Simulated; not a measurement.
# V_B (−1) in a 54-atom cell of BP (F-43m)

How does the lattice of BP (F-43m) respond to V_B at charge −1, and which states lie at the filling edge? The model is a cell of 54 host atoms with 1 B taken out.

Program: an electronic-structure code. Level of theory: plane-wave PAW DFT, r2SCAN; relaxation and single points of a defect supercell at fixed charge in a uniform background. Results are calculated unless marked as measured.

## Step 1: The structure

The cell holds 53 atoms: 26 B and 27 P. Its edges and angles: a = 9.767 Å, b = 9.767 Å, c = 9.767 Å, α = 60.0°, β = 60.0°, γ = 60.0°. It derives from BP (space group F-43m). Nearest the centre at fractional (0.667, 0.333, 0.667): P40 at 1.99 Å, P22 at 1.99 Å, P24 at 1.99 Å, P28 at 1.99 Å, B9 at 3.26 Å, B25 at 3.26 Å, B29 at 3.26 Å, B5 at 3.26 Å. The cell carries charge −1.

The host's dielectric constants go in as inputs: 9.31 for the electrons alone, 9.42 with the ions, computed on the host (DFPT, PBEsol, on the r2SCAN cell), and a cell off the functional's own equilibrium shifts the ionic part.

The relaxed host is scaled by +1.5 % along all axes; the dielectric constants are those of the unstrained host.

The cell's shortest repeat is 9.8 Å.

The total moment is held at 2 μB.

## Step 2: Relaxation, r2SCAN

Each atom starts 0.05 Å or so off its site in a random direction: a symmetric start keeps its symmetry, and would miss off-centre moves and Jahn–Teller distortions. Forces are taken on a 2×2×2 shifted mesh. The cell holds 1 electron more than the neutral one, with a uniform background that keeps it neutral on the whole. The moment is locked at 2 μB to get this spin state; other moments, where tried, are runs of their own.

Input file qm1_M2.relax/input.yaml:

```yaml
crystal:
  lattice:
    - [0.0, 6.90662457, 6.90662457]
    - [6.90662457, 0.0, 6.90662457]
    - [6.90662457, 6.90662457, 0.0]
  atoms:
    - { symbol: B, position: [0.0, 0.0, 0.0] }
    - { symbol: P, position: [0.25, 0.25, 0.25] }
    - { symbol: B, position: [0.0, 0.0, 0.33333333] }
    - { symbol: P, position: [0.25, 0.25, 0.58333333] }
    - { symbol: B, position: [0.0, 0.0, 0.66666667] }
    - { symbol: P, position: [0.25, 0.25, 0.91666667] }
    - { symbol: B, position: [0.0, 0.33333333, 0.0] }
    - { symbol: P, position: [0.25, 0.58333333, 0.25] }
    - { symbol: B, position: [0.0, 0.33333333, 0.33333333] }
    - { symbol: P, position: [0.25, 0.58333333, 0.58333333] }
    - { symbol: B, position: [0.0, 0.33333333, 0.66666667] }
    - { symbol: P, position: [0.25, 0.58333333, 0.91666667] }
    - { symbol: B, position: [0.0, 0.66666667, 0.0] }
    - { symbol: P, position: [0.25, 0.91666667, 0.25] }
    - { symbol: B, position: [0.0, 0.66666667, 0.33333333] }
    - { symbol: P, position: [0.25, 0.91666667, 0.58333333] }
    - { symbol: B, position: [0.0, 0.66666667, 0.66666667] }
    - { symbol: P, position: [0.25, 0.91666667, 0.91666667] }
    - { symbol: B, position: [0.33333333, 0.0, 0.0] }
    - { symbol: P, position: [0.58333333, 0.25, 0.25] }
    - { symbol: B, position: [0.33333333, 0.0, 0.33333333] }
    - { symbol: P, position: [0.58333333, 0.25, 0.58333333] }
    - { symbol: B, position: [0.33333333, 0.0, 0.66666667] }
    - { symbol: P, position: [0.58333333, 0.25, 0.91666667] }
    - { symbol: B, position: [0.33333333, 0.33333333, 0.0] }
    - { symbol: P, position: [0.58333333, 0.58333333, 0.25] }
    - { symbol: B, position: [0.33333333, 0.33333333, 0.33333333] }
    - { symbol: P, position: [0.58333333, 0.58333333, 0.58333333] }
    - { symbol: B, position: [0.33333333, 0.33333333, 0.66666667] }
    - { symbol: P, position: [0.58333333, 0.58333333, 0.91666667] }
    - { symbol: B, position: [0.33333333, 0.66666667, 0.0] }
    - { symbol: P, position: [0.58333333, 0.91666667, 0.25] }
    - { symbol: B, position: [0.33333333, 0.66666667, 0.33333333] }
    - { symbol: P, position: [0.58333333, 0.91666667, 0.58333333] }
    - { symbol: B, position: [0.33333333, 0.66666667, 0.66666667] }
    - { symbol: P, position: [0.58333333, 0.91666667, 0.91666667] }
    - { symbol: B, position: [0.66666667, 0.0, 0.0] }
    - { symbol: P, position: [0.91666667, 0.25, 0.25] }
    - { symbol: B, position: [0.66666667, 0.0, 0.33333333] }
    - { symbol: P, position: [0.91666667, 0.25, 0.58333333] }
    - { symbol: B, position: [0.66666667, 0.0, 0.66666667] }
    - { symbol: P, position: [0.91666667, 0.25, 0.91666667] }
    - { symbol: B, position: [0.66666667, 0.33333333, 0.0] }
    - { symbol: P, position: [0.91666667, 0.58333333, 0.25] }
    - { symbol: B, position: [0.66666667, 0.33333333, 0.33333333] }
    - { symbol: P, position: [0.91666667, 0.58333333, 0.58333333] }
    - { symbol: P, position: [0.91666667, 0.58333333, 0.91666667] }
    - { symbol: B, position: [0.66666667, 0.66666667, 0.0] }
    - { symbol: P, position: [0.91666667, 0.91666667, 0.25] }
    - { symbol: B, position: [0.66666667, 0.66666667, 0.33333333] }
    - { symbol: P, position: [0.91666667, 0.91666667, 0.58333333] }
    - { symbol: B, position: [0.66666667, 0.66666667, 0.66666667] }
    - { symbol: P, position: [0.91666667, 0.91666667, 0.91666667] }
  host:
    repeats: [3, 3, 3]
    atoms:
      - { symbol: B, position: [0.0, 0.0, 0.0] }
      - { symbol: P, position: [0.75, 0.75, 0.75] }
total_charge: -1
basis:
  ecutwfc: 500
  xc_grid: 2
hamiltonian:
  xc: r2scan
  pseudopotentials: { kind: paw, paw: { folder: soft_1 } }
kpoints:
  mp_grid: { grid: [2, 2, 2], shift: [0.5, 0.5, 0.5] }
magnetization:
  spin_polarized: true
  initial_magnetization: 2
  spin_locking: { lock_magnetization: hard }
scf:
  occupations: { method: fixed }
  max_iter: 100
output:
  forces: true
  charged_corrections:
    epsilon: 9.31
    static_epsilon: 9.42
    defect_position: [0.666667, 0.333333, 0.666667]
relax:
  f_tol: 0.02
  max_steps: 80
  random_displacement: { amplitude: 0.05, seed: 6619 }
checkpoint:
  write: "../qm1_M2.relax.run"
  compress: false
  write_wavefunctions: true
  write_every: 100000
```

Launch:

```bash
dft run input.yaml --threads 4 --pin off --max-ram 7536MiB --backend cpu --events-out ev --progress --plain --runs-dir out
```

Numbers of over 12 decimals in the logs are rounded to 6 here.

Output:

```text
[... repeated set-up lines and file paths are left out, and long positions are rounded to six places ...]
Warning: This run holds its total moment fixed (magnetization.spin_locking.lock_magnetization: hard) and mixes its density by anderson or broyden (scf.mixing.algorithm, typed or taken by auto). [...]
Engine: dft, aarch64-unknown-linux-gnu
Pseudopotentials: kind: paw
Pseudopotential: B, paw, valence charge 3, recommended cutoff 500 eV (meta_gga), soft_1/B.paw
Pseudopotential: P, paw, valence charge 5, recommended cutoff 500 eV (meta_gga), soft_1/P.paw
Functional definition: r2SCAN
  parameter k0 = 0.174
  parameter k1 = 0.065
  parameter a1 = 4.9479
  exchange = r2scan_x(k0 = k0, k1 = k1, a1 = a1)
  correlation = r2scan_c
Crystal: 53 atoms, lattice volume = 658.912 Å³
Basis set: ecut = 500 eV, 16625 PW (Γ), exchange–correlation on 144×144×144 points (8 copies of the dense FFT grid, shifted against one another)
Bands: 161, of which v1, the nominal top of the filled ones, is band 107 counted from 1 (106 counted from 0)
Symmetry: 1 space group operations
k-points: 4 of 8 (time reversal used)
Non-local potential: B, projectors of the file, l = 0: 2, l = 1: 2, l = 2: 1
Non-local potential: P, projectors of the file, l = 0: 2, l = 1: 2, l = 2: 1
PAW form: soft (Blöchl's): semilocal exchange-correlation on the pseudo side does not see the compensation charge
PAW frozen core: B, regenerated for the run's functional (the file was generated under x = pbe(κ = 0.804, μ = 0.219515), c = pbe(β = 0.066725))
PAW frozen core: P, regenerated for the run's functional (the file was generated under x = pbe(κ = 0.804, μ = 0.219515), c = pbe(β = 0.066725))
PAW one-centre angular grid: B, 302 points (default); XC on 223 of its mesh's 2233 points in the sphere
PAW one-centre angular grid: P, 302 points (default); XC on 160 Gauss nodes
Initial density: superposition of atomic densities (chi_scale 0.1, normalization cell)
Starting moments: Σ|m| = 2 μB on 53 of 53 sites
Initial wavefunctions: pseudopotential atomic-orbital guess
Functional: x = r2scan, c = r2scan; τ floored in thin density (d = 2e-4 eV/Å³)
SCF iter   1: F=—  HF=-24586.616966 eV  |F-HF|=—  |Δ(HF+E_count)|=         —  Δρ=3.87e-2 (↑3.85e-2 ↓3.87e-2)  dr2=4.19e1  dr2_τ=1.22e0  dr2_m=1.12e-1  M=2.000 μB ∫|m|=2.005 μB  β_m=1.20  ethr=3.10e-3  ⟨swp⟩=5.8  Hψ=4715  notcnv=0  defer=390
preconditioner: auto → Resta (q_TF=auto, 2.262 Å⁻¹)  ε∞=4.5  [insulator: Δε(μ)=0.208 eV  Ē_g=11.308 eV  n_scr=136 (ndim 8)  ℏωp=21.2 eV  f_vac=0.000  ε∞_Penn≈4.5]
spin=Collinear: Resta preconditioning applied to the charge; magnetization (m = ρ↑ − ρ↓) channel mixes plain (no charge-response kernel on spin).
SCF iter   2: F=—  HF=-24581.536798 eV  |F-HF|=—  |Δ(HF+E_count)|=    5.08e0  Δρ=2.66e-2 (↑2.66e-2 ↓2.66e-2)  dr2=1.87e1  dr2_τ=3.93e-2  dr2_m=1.58e-3  M=2.000 μB ∫|m|=2.070 μB  β_m=1.20  ethr=3.10e-3  ⟨swp⟩=2.0  Hψ=2020  notcnv=0  defer=402  κ⁻¹=1.0e0(r=1)
SCF iter   3: F=—  HF=-24579.024925 eV  |F-HF|=—  |Δ(HF+E_count)|=    2.51e0  Δρ=9.94e-3 (↑9.80e-3 ↓9.94e-3)  dr2=2.31e0  dr2_τ=8.79e-3  dr2_m=1.68e-3  M=2.000 μB ∫|m|=2.118 μB  β_m=1.20  ethr=3.10e-3  ⟨swp⟩=2.0  Hψ=1810  notcnv=0  defer=399  κ⁻¹=6.8e-2(r=2)
SCF iter   4: F=—  HF=-24578.975491 eV  |F-HF|=—  |Δ(HF+E_count)|=   4.94e-2  Δρ=4.85e-3 (↑4.85e-3 ↓4.83e-3)  dr2=6.44e-1  dr2_τ=1.77e-3  dr2_m=2.37e-4  M=2.000 μB ∫|m|=2.115 μB  β_m=1.20  ethr=1.08e-3  ⟨swp⟩=2.6  Hψ=1536  notcnv=0  defer=414  κ⁻¹=7.8e-3(r=3)
SCF iter   5: F=—  HF=-24578.951233 eV  |F-HF|=—  |Δ(HF+E_count)|=   2.43e-2  Δρ=9.65e-4 (↑9.65e-4 ↓9.13e-4)  dr2=1.28e-2  dr2_τ=4.07e-4  dr2_m=5.85e-4  M=2.000 μB ∫|m|=2.096 μB  β_m=1.20  ethr=3.01e-4  ⟨swp⟩=2.9  Hψ=2047  notcnv=0  defer=415  κ⁻¹=3.1e-4(r=4)
SCF iter   6: F=—  HF=-24578.956724 eV  |F-HF|=—  |Δ(HF+E_count)|=   5.49e-3  Δρ=6.82e-4 (↑6.82e-4 ↓6.80e-4)  dr2=6.59e-3  dr2_τ=1.66e-4  dr2_m=1.43e-5  M=2.000 μB ∫|m|=2.092 μB  β_m=1.20  ethr=5.98e-6  ⟨swp⟩=2.9  Hψ=1711  notcnv=0  defer=416  κ⁻¹=1.0e-4(r=5)
SCF iter   7: F=—  HF=-24578.959859 eV  |F-HF|=—  |Δ(HF+E_count)|=   3.14e-3  Δρ=2.61e-4 (↑2.41e-4 ↓2.61e-4)  dr2=7.88e-4  dr2_τ=1.71e-5  dr2_m=3.18e-5  M=2.000 μB ∫|m|=2.089 μB  β_m=1.20  ethr=3.08e-6  ⟨swp⟩=2.5  Hψ=2006  notcnv=0  defer=416  κ⁻¹=2.5e-5(r=6)
SCF iter   8: F=—  HF=-24578.960593 eV  |F-HF|=—  |Δ(HF+E_count)|=   7.34e-4  Δρ=8.44e-5 (↑8.09e-5 ↓8.44e-5)  dr2=1.51e-4  dr2_τ=8.58e-7  dr2_m=1.61e-6  M=2.000 μB ∫|m|=2.088 μB  β_m=1.20  ethr=3.68e-7  ⟨swp⟩=2.2  Hψ=1637  notcnv=0  defer=416  κ⁻¹=4.9e-6(r=7)
SCF iter   9: F=—  HF=-24578.960643 eV  |F-HF|=—  |Δ(HF+E_count)|=   4.97e-5  Δρ=2.77e-5 (↑2.77e-5 ↓2.66e-5)  dr2=1.87e-5  dr2_τ=3.01e-7  dr2_m=3.71e-7  M=2.000 μB ∫|m|=2.089 μB  β_m=1.20  ethr=7.08e-8  ⟨swp⟩=2.9  Hψ=1843  notcnv=0  defer=416  κ⁻¹=1.2e-6(r=8)
SCF iter  10: F=—  HF=-24578.960643 eV  |F-HF|=—  |Δ(HF+E_count)|=   3.95e-7  Δρ=1.19e-5 (↑1.19e-5 ↓1.02e-5)  dr2=2.19e-6  dr2_τ=1.27e-7  dr2_m=6.73e-8  M=2.000 μB ∫|m|=2.089 μB  β_m=1.20  ethr=4.67e-9  ⟨swp⟩=5.0  Hψ=3490  notcnv=0  κ⁻¹=2.7e-7(r=8)
SCF iter  11: F=-24578.960641 eV  HF=-24578.960642 eV  |F-HF|=4.28e-7  |Δ(HF+E_count)|=   1.16e-6  Δρ=6.24e-6 (↑6.20e-6 ↓6.24e-6)  dr2=6.15e-7  dr2_τ=4.72e-8  dr2_m=1.00e-8  M=2.000 μB ∫|m|=2.089 μB  ethr=1.02e-9  ⟨swp⟩=4.0  Hψ=2811  notcnv=0
SCF 1 converged in 11 iterations: F = -24578.960641 eV  dr2 = 6.15e-7
  greatest PAW one-centre occupation: 0.791 electrons in one spin orbital (limit 2), on the P atom at site 39 (counted from 0), in its partial waves of l = 0
relax step   1: F+E_penalty+E_count = -24578.96064143 eV  Δ(F+E_penalty+E_count) = +0.000e0 eV  max|allowed force component| = 1.798e0 eV/Å  Δτ_max = 0.0000 Å  (11 SCF iters, dr2 threshold 1.00e-5 eV, accepted)
[... the SCF cycles and remarks between the steps are left out from here to the last step ...]
relax step   2: F+E_penalty+E_count = -24580.01186871 eV  Δ(F+E_penalty+E_count) = -1.051e0 eV  max|allowed force component| = 9.866e-1 eV/Å  Δτ_max = 0.0826 Å  (7 SCF iters, dr2 threshold 1.00e-4 eV, accepted)
relax step   3: F+E_penalty+E_count = -24580.33404660 eV  Δ(F+E_penalty+E_count) = -3.222e-1 eV  max|allowed force component| = 4.326e-2 eV/Å  Δτ_max = 0.0429 Å  (6 SCF iters, dr2 threshold 6.08e-5 eV, accepted)
relax step   4: F+E_penalty+E_count = -24580.33405221 eV  Δ(F+E_penalty+E_count) = -5.616e-6 eV  max|allowed force component| = 4.303e-2 eV/Å  Δτ_max = 0.0000 Å  (6 SCF iters, accepted)
[...]
SCF iter   3: F=—  HF=-24580.334631 eV  |F-HF|=—  |Δ(HF+E_count)|=   1.27e-5  Δρ=7.35e-5 (↑7.33e-5 ↓7.35e-5)  dr2=9.89e-5  dr2_τ=2.86e-7  dr2_m=2.12e-7  M=2.000 μB ∫|m|=2.094 μB  β_m=1.20  ethr=1.62e-7  ⟨swp⟩=2.5  Hψ=1715  notcnv=0  defer=415  κ⁻¹=2.2e-1(r=2)
SCF iter   4: F=—  HF=-24580.334439 eV  |F-HF|=—  |Δ(HF+E_count)|=   1.92e-4  Δρ=2.23e-5 (↑2.12e-5 ↓2.23e-5)  dr2=9.45e-6  dr2_τ=3.46e-8  dr2_m=2.28e-7  M=2.000 μB ∫|m|=2.094 μB  β_m=1.20  ethr=4.62e-8  ⟨swp⟩=2.4  Hψ=1788  notcnv=0  defer=414  κ⁻¹=1.1e-2(r=3)
SCF iter   5: F=—  HF=-24580.334442 eV  |F-HF|=—  |Δ(HF+E_count)|=   3.22e-6  Δρ=1.03e-5 (↑1.03e-5 ↓9.42e-6)  dr2=2.13e-6  dr2_τ=1.13e-8  dr2_m=3.33e-8  M=2.000 μB ∫|m|=2.094 μB  β_m=1.20  ethr=4.42e-9  ⟨swp⟩=3.0  Hψ=1723  notcnv=0  defer=414  κ⁻¹=4.2e-3(r=4)
SCF iter   6: F=—  HF=-24580.334442 eV  |F-HF|=—  |Δ(HF+E_count)|=   4.91e-7  Δρ=4.22e-6 (↑4.22e-6 ↓3.93e-6)  dr2=3.26e-7  dr2_τ=2.46e-9  dr2_m=1.72e-8  M=2.000 μB ∫|m|=2.094 μB  β_m=1.20  ethr=9.95e-10  ⟨swp⟩=2.8  Hψ=1931  notcnv=0  defer=414  κ⁻¹=9.0e-4(r=5)
SCF iter   7: F=—  HF=-24580.334443 eV  |F-HF|=—  |Δ(HF+E_count)|=   1.99e-7  Δρ=1.89e-6 (↑1.75e-6 ↓1.89e-6)  dr2=9.04e-8  dr2_τ=4.05e-10  dr2_m=5.73e-10  M=2.000 μB ∫|m|=2.094 μB  β_m=1.20  ethr=4.67e-11  ⟨swp⟩=5.6  Hψ=3987  notcnv=0  κ⁻¹=7.4e-5(r=6)
SCF iter   8: F=-24580.334443 eV  HF=-24580.334443 eV  |F-HF|=9.05e-9  |Δ(HF+E_count)|=   3.33e-8  Δρ=8.66e-7 (↑8.41e-7 ↓8.66e-7)  dr2=1.38e-8  dr2_τ=1.58e-10  dr2_m=5.15e-10  M=2.000 μB ∫|m|=2.094 μB  ethr=4.23e-11  ⟨swp⟩=4.8  Hψ=3310  notcnv=0
SCF 6 converged in 8 iterations: F = -24580.334443 eV  dr2 = 1.38e-8
relax step   6: F+E_penalty+E_count = -24580.33444266 eV  Δ(F+E_penalty+E_count) = -3.904e-4 eV  max|allowed force component| = 1.524e-2 eV/Å  Δτ_max = 0.0078 Å  (8 SCF iters, accepted)
NSCF: frozen V_eff on 4 k-points
the band table was solved once a step of the walk had ended and its energy, with any forces and stress, was formed, with the checks that follow a solve (7953 applications of the Hamiltonian). They found nothing against the state; [...]
iter 1 solved again at ethr=6.45e-12 eV; its pass at ethr=3.10e-3 eV (dr2=1.38e-8 eV) is discarded
SCF iter   1: F=—  HF=-24580.334443 eV  |F-HF|=—  |Δ(HF+E_count)|=         —  Δρ=8.65e-7 (↑8.40e-7 ↓8.65e-7)  dr2=1.38e-8  dr2_τ=1.57e-10  dr2_m=5.11e-10  M=2.000 μB ∫|m|=2.094 μB  β_m=1.20  ethr=6.45e-12  ⟨swp⟩=1.0  Hψ=3600  notcnv=0
SCF iter   2: F=-24580.334443 eV  HF=-24580.334443 eV  |F-HF|=5.41e-9  |Δ(HF+E_count)|=   5.75e-9  Δρ=6.33e-7 (↑6.09e-7 ↓6.33e-7)  dr2=8.00e-9  dr2_τ=4.55e-11  dr2_m=5.77e-11  M=2.000 μB ∫|m|=2.094 μB  ethr=6.44e-12  ⟨swp⟩=3.5  Hψ=2683  notcnv=0
SCF 7 converged in 2 iterations: F = -24580.334443 eV  dr2 = 8.00e-9
NSCF: frozen V_eff on 4 k-points
the band table was solved once a step of the walk had ended and its energy, with any forces and stress, was formed, with the checks that follow a solve (4914 applications of the Hamiltonian). They found nothing against the state; [...]
SCF converged after 2 iterations
Stability not checked: this state was not tested for a lower state beside it, because the mixer in use, unlike msr1, does not test its closes by its own steps (another_mixer; see scf.mixing.algorithm and scf.lower_state_search)
Magnetization: 2.0000 μB (108.0000 up, 106.0000 down)
Absolute magnetization: 2.0961 μB (∫|ρ↑−ρ↓|, with the PAW one-centre terms)
Spin contamination: 0.0115 ħ² per cell (⟨S²⟩ above its minimum at these occupations)
Per-site moments (μB) at R_I (Å): [(-0.000321116, 0.822668), (0.024321, 0.821499), (-0.000356899, 0.822621), [... 50 left out ...]
Free energy (F): -24580.334443 eV
Harris-Foulkes:  -24580.334443 eV  (|F-HF|=5.41e-9)
Internal energy: -24580.334443 eV  (E = F + TS)
E sigma→0 (E₀):  -24580.334443 eV
Fermi energy:    9.052585 (↑ 9.006069, ↓ 9.052585) eV
--- Per-component energies (eV) ---
  E_band       = 393.139096
  E_kinetic    = 3161.289765
  E_local      = -1788.687658  (includes V_loc(G=0)·N_el)
  E_nonlocal   = 1042.019136
  E_hartree    = 501.223355
  E_xc         = -2695.486982
  E_vxc        = -2883.063372  (∫ρ·V_xc dr)
  E_paw        = -17350.467015  (= ΣΔE_a)
  E_vpaw       = -271.974482  (= ΣTr[D̂ρ^β])
  E_aug_tail   = 0.000002  (compensation charges beyond the density's cutoff)
  E_vtau       = 131.108905  (kinetic-family band-sum trace: ∫τ·v_τ [+ j·A + Jᵃ·Aᵃ] dr)
  E_ewald      = -7447.292807
  E_core_change = -2.932238  (= ΣΔE_core)
  E_smearing   = -0.000000  (= −TS)
  E_closure    = 0.000000  (closes the sum)
  E_deformation_potential = -15.330635  (in the stress; not in F)
  Σ components = -24580.334443   (vs F -24580.334443, Δ=0.00e0)
--- Forces (eV/Å), atoms counted from 1 ---
  atom   1  B     -0.00117743     0.00132771    -0.00556495
  atom   2  P     -0.00075504    -0.01002333     0.00434186
  [... 2 atoms left out ...]
  atom   5  B     -0.00114267    -0.00886997     0.00766875
  [... 5 atoms left out ...]
  atom  11  B     -0.00412251    -0.00233251     0.00034521
  [... 10 atoms left out ...]
  atom  22  P     -0.00318799     0.00077496     0.00499997
  [... 1 atom left out ...]
  atom  24  P     -0.00371485    -0.00442097    -0.00061401
  atom  25  B      0.00289093     0.00924264     0.00303998
  [... 2 atoms left out ...]
  atom  28  P     -0.00177299     0.00494781    -0.00274309
  [... 8 atoms left out ...]
  atom  37  B      0.00362857     0.00152011     0.00516163
  [... 2 atoms left out ...]
  atom  40  P      0.01137846     0.00324087    -0.00071335
  [... 2 atoms left out ...]
  atom  43  B     -0.00129916    -0.00253600    -0.01088742
  [... 8 atoms left out ...]
  atom  52  B     -0.00394971    -0.01055361    -0.00131810
  [... 1 atom left out ...]
  max |Σ_I F_I| component: 5.63e-3 eV/Å
--- Charged-cell corrections in eV (Makov–Payne, q = -1.000 e, ε = 9.420) ---
  F (periodic)     = -24580.334443  (uncorrected; the corrections below are reported, never added to it)
  E_corr1          = +0.253689  (monopole, q²α_M/2εL)
  F Makov-Payne    = -24580.080754  (F + E_corr1; no measured alignment; for a localised charge, not one spread in a band: unchecked)
  no potential alignment in this run, which stands beside a crystal: run the host's input off dft write-host-input, and read the two finished runs by dft place-levels (neither reads a slab, a wire or a sheet, whose cell leaves a vacuum)
--- Band table (eV; the first three rows and the last of 8) ---
  k-point 0 ↑: bands = ["-7.3035", "-6.3176", "-5.7144", "-5.7141", [... 153 left out ...] "14.5944", "14.5947", "14.8936", "14.8939"]
  k-point 1 ↑: bands = ["-6.9809", "-6.6382", "-6.3108", "-6.0151", [... 153 left out ...] "14.6041", "14.7106", "14.8450", "14.8681"]
  [... further k-points left out ...]
--- Relaxed structure (6 steps of the walk, 5 accepted, 0 SCFs on fresh bases) ---
  F+E_penalty+E_count = -24580.33444266 eV   max|allowed force component| = 1.524e-2 eV/Å
  atoms:
    - { symbol: B, position: [0.000368, -0.000341, -0.000475] }
    - { symbol: P, position: [0.250278, 0.249614, 0.249481] }
    [... 2 atoms left out ...]
    - { symbol: B, position: [0.000670, 0.000829, 0.665706] }
    [... 5 atoms left out ...]
    - { symbol: B, position: [0.000765, 0.331870, 0.665501] }
    [... 10 atoms left out ...]
    - { symbol: P, position: [0.582277, 0.247775, 0.581476] }
    [... 1 atom left out ...]
    - { symbol: P, position: [0.582916, 0.248430, 0.919515] }
    - { symbol: B, position: [0.335388, 0.331951, -0.000236] }
    [... 2 atoms left out ...]
    - { symbol: P, position: [0.582895, 0.585835, 0.582089] }
    [... 8 atoms left out ...]
    - { symbol: B, position: [0.666412, 0.000912, -0.000150] }
    [... 2 atoms left out ...]
    - { symbol: P, position: [0.920365, 0.248357, 0.582001] }
    [... 2 atoms left out ...]
    - { symbol: B, position: [0.666402, 0.331939, -9.151849442634585e-5] }
    [... 8 atoms left out ...]
    - { symbol: B, position: [0.666388, 0.666250, 0.665604] }
    [... 1 atom left out ...]
```

It took 6.3 min on 4 threads of Arm Neoverse V1, shared host; peak memory 3.6 GiB; 25 min of CPU time.

Step by step:

```tsv
step	energy less that of the first step (eV)	largest force component (eV/Å)
1	0.0000	1.7985
2	-1.0512	0.9866
3	-1.3734	0.0433
4	-1.3734	0.0430
5	-1.3725	0.0713
6	-1.3738	0.0152
```

Relaxation step 5 was tried and not accepted.

The atoms that moved most (Å, from the sites as typed, ahead of the random displacement, the mean shift of all atoms taken out):

```tsv
atom	dx	dy	dz	length
P22	-0.022	-0.022	-0.022	0.038
P40	-0.014	0.015	0.015	0.025
P28	0.015	-0.013	0.015	0.025
P24	0.015	0.015	-0.013	0.025
B37	0.012	-0.005	0.005	0.014
B11	-0.012	-0.005	-0.004	0.013
B50	0.011	0.005	-0.005	0.013
B29	-0.012	0.004	0.003	0.013
```

The largest force component ends at 0.0152 eV/Å, within the tolerance of 0.02 eV/Å. The energy fell by 1.37 eV, counted from the randomly displaced start.

The atoms nearest to the centre after the run:

```tsv
atom	distance (Å)
P28	2.014
P24	2.016
P40	2.023
P22	2.035
B35	3.243
B25	3.245
B52	3.245
B43	3.247
B50	3.247
B29	3.250
B11	3.250
B37	3.251
B9	3.253
B45	3.254
B5	3.255
B41	3.256
```

[end of part 1 of 2]

[Logs are printed without paths, hosts, clocks, repeated set-up lines and the standing remarks that a program may print on its own settings, such as how far it seeks lower states.]

[Hosts, paths, dates, database ids (printed as entryN), source tags and the programs' standing remarks are cut or masked in the printed files.]

[A defect's name tells the site on which it was built; relaxed atoms can leave that site.]

[For some hosts the program warned that the k-mesh of the response run may be too coarse for force constants and the static dielectric constant; such warnings are not shown here.]
